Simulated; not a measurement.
# AlN (P6_3mc): Na_i (void), q = +1, part 2 of 2

Aim: the structure, spin and electronic states of Na_i (void) in AlN (P6_3mc) with charge +1. The model is a cell of 72 host atoms with 1 Na put in.

Plane-wave PAW DFT, r2SCAN; relaxation and single points of a defect supercell at fixed charge in a uniform background.

So far: Set-up; Relaxing the atoms, r2SCAN.

**2. Relaxing the atoms, r2SCAN (continued)**

Level of this step: plane-wave PAW DFT, r2SCAN; relaxation of all atoms of a defect supercell at fixed charge in a uniform background; PAW set soft_1.

Relaxation path:

| step | energy less that of the first step (eV) | largest force component (eV/Å) |
| --- | --- | --- |
| 1 | 0.0000 | 4.8010 |
| 2 | -3.0193 | 2.0652 |
| 3 | -4.0049 | 0.2757 |
| 4 | -4.0137 | 0.0427 |
| 5 | -4.0136 | 0.0427 |
| 6 | -4.0137 | 0.0427 |
| 7 | -4.0136 | 0.0427 |
| 8 | -4.0143 | 0.0048 |

Relaxation steps 5, 7 were tried and not accepted.

The atoms that moved most (Å, from the sites as typed, ahead of the random displacement, the mean shift of all atoms taken out):

```
atom      dx      dy      dz  length
Al33  -0.001  -0.166  -0.102   0.195
Al65   0.143   0.084  -0.102   0.195
Al41  -0.141   0.082  -0.103   0.193
 N28   0.002  -0.081  -0.051   0.095
 N20   0.071   0.039  -0.051   0.095
Al58   0.057  -0.033   0.068   0.094
Al66   0.001   0.066   0.067   0.094
Al34  -0.057  -0.034   0.067   0.094
```

The largest force component ends at 0.0048 eV/Å, within the tolerance of 0.02 eV/Å. The energy fell by 4.01 eV, counted from the randomly displaced start.

Neighbours of Na73 at the end:

```
atom  distance (Å)
 N67         2.089
 N35         2.089
 N43         2.090
Al41         2.189
Al65         2.191
Al33         2.191
 N36         2.299
 N68         2.300
 N60         2.301
```

**3. Levels and charges at this geometry**

Defect states can disperse in a cell of this size, so the energy is taken again at a 2×2×2 shifted mesh, on the relaxed structure. This run also reports how far each state near the gap is spread.

The sampling is now a 2×2×2 shifted mesh.

qp1.point/input.yaml

```yaml
crystal:
  checkpoint: "../qp1.relax.run"
  host: checkpoint
total_charge: 1
basis:
  ecutwfc: 500
  xc_grid: 2
hamiltonian:
  xc: r2scan
  pseudopotentials: { kind: paw, paw: { folder: soft_1 } }
kpoints:
  mp_grid: { grid: [2, 2, 2], shift: [0.5, 0.5, 0.5] }
scf:
  occupations: { method: fermi_dirac, width: 0.01 }
  max_iter: 100
output:
  forces: true
  eigenvalues: true
  charged_corrections:
    epsilon: [4.49, 4.49, 4.72]
    static_epsilon: [8.15, 8.15, 9.65]
    defect_position: [0.666667, 0.666667, 0.345]
  eigenstates: { localisation: true }
  populations: true
  band_densities: [{ bands: [v1, v1] }, { bands: [c1, c1] }]
  write_density: true
  write_potential: true
  volumetric_format: npy
checkpoint:
  read: "../qp1.relax.run"
  write: "../qp1.point.run"
  compress: false
  write_wavefunctions: false
  write_every: 100000
```

On the command line:

```
dft run input.yaml --threads 4 --pin off --max-ram 7536MiB --backend cpu --events-out ev --progress --plain --runs-dir out
```

Numbers of over 12 decimals in the logs are rounded to 6 here.

Output:

```text
[...]
crystal.checkpoint: the structure is that of <dir>, a `relax` run, at its step 8: its result, under r2scan at a charge of 1 e; 73 atoms read, 0 with a starting moment; crystal.structure_sha256 for this input is
[...]
Crystal: 73 atoms, lattice volume = 748.907 Å³
Basis set: ecut = 500 eV, 18913 PW (Γ), exchange–correlation on 144×144×150 points (8 copies of the dense FFT grid, shifted against one another)
Bands: 221, of which v1, the nominal top of the filled ones, is band 148 counted from 1 (147 counted from 0)
Symmetry: 1 space group operations
[...]
k-points: 4 of 8 (time reversal used)
[...]
Stability of the state it starts from, as read at its close in the unpolarized treatment: not read negative (Ritz values of 1 − χ₀K, real part plus size of imaginary part, from 0.95 to 1.6, by its mixing steps under no symmetry)
[...]
SCF iter   6: F=-34918.854333 eV  HF=-34918.854333 eV  |F-HF|=1.02e-8  |Δ(HF+E_count)|=   1.09e-7  Δρ=2.46e-6  dr2=3.12e-8  dr2_τ=3.76e-9  ethr=3.38e-11  ⟨swp⟩=16.8  Hψ=6597  notcnv=0
SCF 1 converged in 6 iterations: F = -34918.854333 eV  dr2 = 3.12e-8
[...]
SCF converged after 6 iterations
Free energy (F): -34918.854333 eV
[...]
Internal energy: -34918.854333 eV  (E = F + TS)
E sigma→0 (E₀):  -34918.854333 eV
Fermi energy:    9.735063 eV
[...]
--- Forces (eV/Å), atoms counted from 1 ---
  atom   1  Al     0.02925602    -0.01766808    -0.02458769
  atom   2  Al    -0.02716116     0.01627891    -0.02187029
  [... 30 atoms left out ...]
  atom  33  Al     0.03271675     0.00178280    -0.02617441
  [... 1 atom left out ...]
  atom  35  N      0.03418447    -0.00570633     0.00601355
  atom  36  N     -0.03520774     0.01329955     0.02258390
  [... 4 atoms left out ...]
  atom  41  Al     0.03312503    -0.01815346    -0.01715965
  [... 1 atom left out ...]
  atom  43  N      0.02959593    -0.01723134     0.01727991
  [... 16 atoms left out ...]
  atom  60  N     -0.04147367     0.02631900     0.01937068
  [... 4 atoms left out ...]
  atom  65  Al     0.01621793    -0.03137842    -0.02615604
  [... 1 atom left out ...]
  atom  67  N      0.02125586    -0.02877523     0.00669174
  atom  68  N     -0.03212766     0.02196377     0.02320425
  [... 4 atoms left out ...]
  atom  73  Na     0.00678977    -0.00438854     0.00308830
  max |Σ_I F_I| component: 1.83e-2 eV/Å
[...]
F Makov-Payne    = n/a  (the rows are of the electrons' constant alone; dft place-levels tells what screens the charge)
[...]
--- Band table (eV) ---
[...]
[... further k-points left out ...]
--- Löwdin populations: 73 sites ---
  site symbol       q [e]
     0     Al      1.8434
     1     Al      1.8534
  [... 30 atoms left out ...]
    32     Al      1.9188
  [... 1 atom left out ...]
    34      N      6.0729
    35      N      6.0740
  [... 4 atoms left out ...]
    40     Al      1.9185
  [... 1 atom left out ...]
    42      N      6.0728
  [... 16 atoms left out ...]
    59      N      6.0735
  [... 4 atoms left out ...]
    64     Al      1.9188
  [... 1 atom left out ...]
    66      N      6.0729
    67      N      6.0740
  [... 4 atoms left out ...]
    72     Na      8.0983
  spilling = 0.008240 (of n_electrons = 296.000000)
--- Band densities, each state counted as filled ---
  window                                       electrons  max residual (eV)  cut levels
  bands: [v1, v1]                               2.000000             1.9e-9           0
  bands: [c1, c1]                               2.000000             2.2e-4           0
```

The job ended after 75 s (4 threads of Arm Neoverse V2, shared host; peak memory 4 GiB).

Under r2SCAN at a 2×2×2 shifted mesh the largest force component on this structure is 0.05 eV/Å.

States next to the filling edge at the first k-point, on the run's own zero (eigenstates.tsv). The participation number counts the atoms that a state is spread over, of 73; bands count from 0.

```csv
spin,band,energy (eV),occupation,participation,largest share on,share
both,142,6.511,2.00,41.7,N24,0.05
both,143,6.529,2.00,42.7,N8,0.05
both,144,6.709,2.00,43.9,N16,0.04
both,145,6.732,2.00,37.4,N24,0.05
both,146,6.747,2.00,37.1,N15,0.05
both,147,6.869,2.00,45.8,N63,0.03
both,148,12.969,0.00,57.7,Al66,0.04
both,149,12.989,0.00,66.1,Al25,0.03
both,150,13.137,0.00,65.6,N60,0.02
both,151,13.272,0.00,63.6,Al34,0.03
both,152,13.325,0.00,67.3,Al41,0.02
```

Under r2SCAN at the first k-point of a 2×2×2 shifted mesh, the highest filled state is spread over 46 of 73 atoms, and the lowest empty one, 6.10 eV above it, is spread over 58 of 73 atoms.

Valence electrons by atom (Löwdin), nearest atoms first, with the excess over far atoms of the same element, which can also hold differences between inequivalent host sites (the log counts sites from 0):

| atom | distance from the centre (Å) | electrons | excess |
| --- | --- | --- | --- |
| Na73 | 0.07 | 8.098 | - |
| N67 | 2.06 | 6.073 | 0.010 |
| N43 | 2.06 | 6.073 | 0.010 |
| N35 | 2.06 | 6.073 | 0.010 |
| Al41 | 2.22 | 1.918 | 0.068 |
| Al65 | 2.22 | 1.919 | 0.068 |
| Al33 | 2.22 | 1.919 | 0.068 |
| N68 | 2.34 | 6.074 | 0.011 |

Smooth density of the highest filled band in the ac plane at fractional y = 0.667, through the centre, with atoms of Na within 0.45 Å of it.

Ten steps, logarithmic in the rise over the least value, from '0' (0.03 × 1e-3 Å⁻³) to '9' (3.08 × 1e-3 Å⁻³), each cell a mean:
```
35689985335789875446899864
23578874224578753134688752
24689875224688753124688753
12467753113567642013577642
13566643113566531013566531
45799975435788764346898754
35799975435899764346898754
24688764224788753235888643
24789864224788753235788653
13577753113566642024676531
01355542013566531013456542
34678875345788763235789864
34689975335788863335789864
24578874224678863224688752
24678875224689865764799753
12466653113567646973577642
03566653113566545654666531
35799975335799874347899764
35799875335799875447999764
13688764214678753235888642
24689864225789864236898753
02577753013677653125677641
12456653112456542013566531
45789976445789875446799864
```
Columns run along a (9.3 Å), rows up along c (10.0 Å). Atoms in or near the plane, at fractional coordinates: Na at (0.67, 0.34).

Smooth density of the lowest empty band in the ac plane at fractional y = 0.667, through the centre, with atoms of Na within 0.45 Å of it.

Values in units of 1e-2 Å⁻³, 13 rows by 16 columns, each cell a mean:
```
0.1 0.1 0.1 0.1 0.1 0.2 0.1 0.1 0.1 0.1 0.2 0.1 0.1 0.1 0.1 0.1
0.2 0.1 0.1 0.1 0.2 0.2 0.2 0.1 0.1 0.3 0.5 0.5 0.3 0.2 0.2 0.2
0.3 0.2 0.1 0.2 0.4 0.4 0.3 0.2 0.3 0.7 0.9 0.8 0.5 0.2 0.2 0.3
0.2 0.1 0.1 0.1 0.2 0.2 0.1 0.1 0.2 0.3 0.4 0.4 0.1 0.1 0.1 0.2
0.2 0.1 0.1 0.1 0.2 0.2 0.1 0.1 0.2 0.5 0.9 0.8 0.3 0.1 0.1 0.2
0.5 0.4 0.2 0.3 0.5 0.5 0.4 0.3 0.8 1.9 2.6 2.4 1.5 0.5 0.3 0.4
0.4 0.3 0.1 0.1 0.3 0.4 0.2 0.1 0.3 1.2 2.1 1.9 0.9 0.2 0.2 0.3
0.2 0.1 0.1 0.1 0.1 0.2 0.1 0.1 0.2 0.1 0.3 0.3 0.1 0.3 0.1 0.1
0.5 0.4 0.2 0.2 0.4 0.5 0.5 0.2 0.1 0.0 0.1 0.1 0.1 0.2 0.2 0.4
0.6 0.4 0.1 0.2 0.4 0.6 0.6 0.3 0.1 0.0 0.0 0.0 0.0 0.1 0.3 0.6
0.3 0.1 0.1 0.1 0.2 0.3 0.3 0.2 0.1 0.1 0.1 0.1 0.0 0.1 0.2 0.3
0.3 0.2 0.1 0.2 0.2 0.3 0.3 0.3 0.2 0.2 0.2 0.2 0.1 0.1 0.2 0.3
0.3 0.2 0.1 0.1 0.2 0.3 0.3 0.1 0.1 0.2 0.3 0.3 0.2 0.1 0.1 0.2
```
Columns run along a (9.3 Å), rows up along c (10.0 Å). Atoms in or near the plane, at fractional coordinates: Na at (0.67, 0.34).

Electrostatic potential energy in the ac plane at fractional y = 0.667, through the centre, with atoms of Na within 0.45 Å of it. With pseudopotentials it is smooth inside the atoms' cores, unlike the true potential.

Ten even steps from '0' (-2 eV) to '9' (12 eV), each cell a mean:
```
98630268998521478987411579
99865689999765689999755799
99988899999988899999888899
99887789999877789998877889
88753468888643578887533578
88620157887510268887400378
98631268998521378997512579
99865689999765689999755799
99988899999988899999888899
99877789998877889998877889
88653468887543578887633578
87520157887411468887411468
98631268998632567777522579
99865689999865665446666799
99988899999988730002678999
99877789999887610000578899
88753468887655520001455678
87620157887522443124532467
88631268887522577777632468
99865689998755789999755689
99988899999877899999887899
99887789998877889999877889
88753468887643578887534678
87520157887410368886300478
```
Columns run along a (9.3 Å; values clipped at the 3rd and 97th percentile), rows up along c (10.0 Å). Atoms in or near the plane, at fractional coordinates: Na at (0.67, 0.34).

From the caveats of place-levels on the r2SCAN run of this state at a 2×2×2 shifted mesh, each cut to its opening words:

- charge +1: it parts from the run at its places by a charge that spreads by about 3.3 Å along one vector (1.4 Å or more is wide), by its potential at epsilon [4.49, 4.49, [...]
- charge +1: its displacements don't fall off away from the defect: farther atoms stand 0.013 Å off the host's places

**4. What came out**

* charge: +1
* total moment: none, the run has no spin polarisation
* energy gained in the first finished relaxation of this state as set up: 4.01 eV, from the start as set up
* largest displacement from the places given at the start: 0.19 Å
* neighbours of Na73: N 2.09, N 2.09, N 2.09, Al 2.19, Al 2.19, Al 2.19 Å
* highest filled state at the first k-point: spread over 46 of 73 atoms
* lowest empty state at the first k-point: 6.10 eV above it, spread over 58 of 73 atoms

**Reading.** At charge +1 the cell relaxes by 4.01 eV from its start (a figure that depends in part on that start) in its first finished relaxation; after the last one (r2SCAN) atoms stand up to 0.19 Å from the places given at the start; at the first k-point the highest filled state is spread over 46 of 73 atoms and the lowest empty one lies 6.10 eV above it. place-levels (r2SCAN) holds charge +1 at 0 μB, and puts (+1/0) at 5.03 eV above the valence top, with a gap of 4.88 eV. The energy fell by 4.014 eV from the randomly displaced start; against the sites as typed, Al33 ends farthest off, by 0.19 Å, once the mean shift is taken out. Against a neutral run at the same places, place-levels reads the difference in charge as wide (3.28 Å where it is widest against the cell, wide from 1.40 Å); the carrier so read can be that of either run. Limits: r2SCAN makes the gap too small and tends to spread out bound carriers.

[Logs are printed without paths, hosts, clocks, repeated set-up lines and the standing remarks that a program may print on its own settings, such as how far it seeks lower states.]

[Hosts, paths, dates, database ids (printed as entryN), source tags and the programs' standing remarks are cut or masked in the printed files.]

[A defect's name tells the site on which it was built; relaxed atoms can leave that site.]

[For some hosts the program warned that the k-mesh of the response run may be too coarse for force constants and the static dielectric constant; such warnings are not shown here.]
